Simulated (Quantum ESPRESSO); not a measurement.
# Angle-resolved view of monolayer H-MoSe2, strain -3 %, part 4 of 4

Wanted: the bands by layer, the work function or ionisation potential, and valence spectra of monolayer H-MoSe2, strain -3 %.

Quantum ESPRESSO 7.5; DFT, PBEsol, plane waves, ultrasoft GBRV pseudopotentials, scalar-relativistic.

So far, gap on the k-mesh (eV): step 2 (relaxation) 1.51; step 3 (self-consistent run) 1.52.

### Step 5. Bands by layer (continued)

A(k,E), top over k along the path and E. Zero: valence-band maximum.

Ten even steps from '_' (0.01 eV⁻¹) to '@' (1.37 eV⁻¹), each cell a mean:
```
______..::::::::......::::::........::::::::::::::....______
______________..::--::==++==----::::......::::::----..______
......__________..--**@@@@@@##==::....::....______..::......
..::::::::::::--==++++::..::==++====--................::::..
............::::----..________::--::::::::::..______........
______....::::::..______________..::::..____________________
____________________________________________________________
____________________________________________________________
________________________________________________..__________
______..........::::::::::::::::..____..::::----::....______
________..::--==------------======----::::::....::__________
______::--::::::::::::........::--====::....____..::________
..::::::..::....::..::------::....::::------::::::--==::....
::......::....::..::--::..::--::..____..::::::::::..::::::::
==------::..::::--::__________..--..________......::::======
--==++========--..______________..----....________....------
--::....::--::______________________::==::::............::--
--....::::......____________________....::::..__________..--
--====--::..........____________......::::::------------==--
........__________..............________..::......::----::..
____________________________________________::::::....______
____________________________________________________________
```
Columns: k along the path (Å⁻¹) from 0 to 3.10; rows upwards: E (eV) from -6.90 to 4.41.

A(k,E), middle over k along the path and E. Zero: valence-band maximum.

Ten even steps from '0' (0.01 eV⁻¹) to '9' (1.23 eV⁻¹), each cell a mean:
```
001111110000000000111112111100
210000011111211111001122221112
444311001234444211121111125544
224776443331002334422356665422
344323333200000132357877655443
321233331000000012221111111123
000001100000000000000000000000
100000000000000000000000000001
542100000000000000000000012345
123443222222222211111112222211
000112333234544334654332200000
000001234432323554222100010000
000001112369996322211111111000
100010011352224410011111101101
111111114200000241000001111111
223332331000000013211111111222
110012110000000000222233322111
000011210000000001111000000000
011111123210000132221000000110
000000000233333210001100001000
000000000000100000000000000000
000000000000000000000000000000
```
Columns: k along the path (Å⁻¹) from 0 to 3.10; rows upwards: E (eV) from -6.90 to 4.41.

Peaks of A(k,E) at the labelled points: for each region the eleven nearest the zero at most, each over 6 % of that point's highest, and the highest may be left out; weight and spread sum the levels within three half widths or 0.3 eV, so near peaks share levels. Peaks of the spectral function, the first 40 of 70 rows:

```csv
point,weight on,E (eV),A (1/eV),weight near the peak,rms spread of levels (eV)
K,total,-5.42,1.868,2,0.276
K,total,-4.88,2.009,3,0.466
K,total,-4.28,1.967,2,0.294
K,total,-3.34,2.678,2,0.105
K,total,-2.34,1.773,1,0
K,total,0,1.66,1,0
K,total,1.84,1.825,2,0.291
K,total,2.42,1.862,2,0.291
K,total,3.36,1.728,1,0
K,top,-5.42,0.522,0.611,0.275
K,top,-4.88,0.662,0.921,0.453
K,top,-4.28,0.611,0.65,0.294
K,top,-3.26,0.911,0.658,0.101
K,top,-2.34,0.51,0.285,0
K,top,0,0.202,0.117,0
K,top,1.88,0.166,0.347,0.228
K,top,2.42,0.477,0.347,0.228
K,top,3.36,0.289,0.163,0
K,middle,-5.42,0.179,0.145,0.259
K,middle,-4.86,0.128,0.271,0.516
K,middle,-4.28,0.247,0.174,0.261
K,middle,-3.44,0.525,0.321,0.043
K,middle,-2.34,0.228,0.124,0
K,middle,0,0.97,0.598,0
K,middle,1.84,0.844,0.696,0.265
K,middle,2.4,0.452,0.696,0.265
K,middle,3.36,0.794,0.475,0
Γ,total,-5.78,1.615,1,0
Γ,total,-2.06,4.195,3,0.093
Γ,total,-0.94,3.796,3,0.154
Γ,total,3.34,4.935,4,0.114
Γ,total,4.32,2.203,2,0.221
Γ,top,-5.78,0.332,0.205,0
Γ,top,-2.18,0.729,0.535,0.097
Γ,top,-0.94,0.669,0.557,0.159
Γ,top,3.38,1.702,1.378,0.114
Γ,top,4.34,0.505,0.511,0.215
Γ,middle,-5.78,0.588,0.366,0
Γ,middle,-2.02,1.712,1.078,0.039
Γ,middle,-0.94,0.819,0.64,0.156
```

States with weight above 0.08 nearest the zero at K of the zone, within the window kept, -6.1 to 4.4 eV (levels that the program groups as degenerate share a row):

```csv
E (eV),"weight, total","weight, top","weight, middle"
-5.43,1.00,0.27,0.10
-4.88,1.00,0.34,0.05
-4.29,1.00,0.31,0.13
-3.45,1.00,0.24,0.31
-3.24,1.00,0.41,0.01
-2.34,1.00,0.28,0.12
0.00,1.00,0.12,0.60
1.84,1.00,0.07,0.49
2.42,1.00,0.28,0.20
3.35,1.00,0.16,0.47
```

States with weight above 0.08 nearest the zero at Γ of the zone, within the window kept, -6.1 to 4.4 eV (levels that the program groups as degenerate share a row):

```csv
E (eV),"weight, total","weight, top","weight, middle"
-5.78,1.00,0.20,0.37
-2.23,1.00,0.33,0.04
-2.03,2.00,0.21,1.03
-0.96,2.00,0.34,0.41
-0.63,1.00,0.22,0.23
3.21,2.00,0.65,0.21
3.44,2.00,0.73,0.35
4.32,1.00,0.20,0.01
```

States with weight above 0.08 nearest the zero at M of the zone, within the window kept, -6.1 to 4.4 eV (levels that the program groups as degenerate share a row):

```csv
E (eV),"weight, total","weight, top","weight, middle"
-5.22,1.00,0.36,0.04
-4.03,1.00,0.21,0.36
-2.76,1.00,0.22,0.15
-2.17,1.00,0.32,0.10
-0.82,1.00,0.18,0.33
-0.40,1.00,0.36,0.07
2.27,1.00,0.05,0.74
2.55,1.00,0.14,0.41
3.67,1.00,0.23,0.16
4.29,1.00,0.32,0.17
```

### Step 6. Outcome

| Quantity | Value |
| --- | --- |
| ionisation potential | 5.27 eV |
| electron affinity (Kohn–Sham) | 3.76 eV |

What this shows: The valence top of monolayer H-MoSe2, strain -3 % lies 5.27 eV below the vacuum and the lowest empty level 3.76 eV. The gap on the path is indirect, from K to a point between K and Γ. The strain counts from the parent's lattice, not from this functional's own. The affinity uses the Kohn–Sham gap, which is too small, so the true affinity is lower and the true ionisation potential usually higher.

Measured cost of this study's runs, whether or not they are used above (MoSe2, 3 atoms, cutoff 544.2 eV), on shared hosts:

| program | run | level | k-mesh | hardware | wall time |
| --- | --- | --- | --- | --- | --- |
| Quantum ESPRESSO's pw.x | relaxation of atoms | PBEsol+D3(BJ) | 6×6×1 | 4 MPI ranks of Arm Neoverse V1 | 41 s |
| Quantum ESPRESSO's pw.x | SCF | PBEsol | 12×12×1 | 4 MPI ranks of Arm Neoverse V1 | 19 s |
| Quantum ESPRESSO's pp.x and average.x | post-processing | PBEsol | 12×12×1 | 1 thread of Arm Neoverse V1 | 1.9 s |
| Quantum ESPRESSO's pw.x | bands at fixed density | PBEsol | – | 4 MPI ranks of Arm Neoverse V1 | 35 s |

Each time is that of one step. Some steps read the files of earlier runs, which need not all be listed here.

[Logs are printed without paths, hosts, clocks, repeated set-up lines and the standing remarks that a program may print on its own settings, such as how far it seeks lower states.]

[Hosts, paths, dates, database ids (printed as entryN), source tags and the programs' standing remarks are cut or masked in the printed files.]

[Maps of the electrostatic potential energy from the unnamed code leave out the sawtooth potential of an applied field or a dipole correction, so their vacuum need not be flat; work functions include it.]
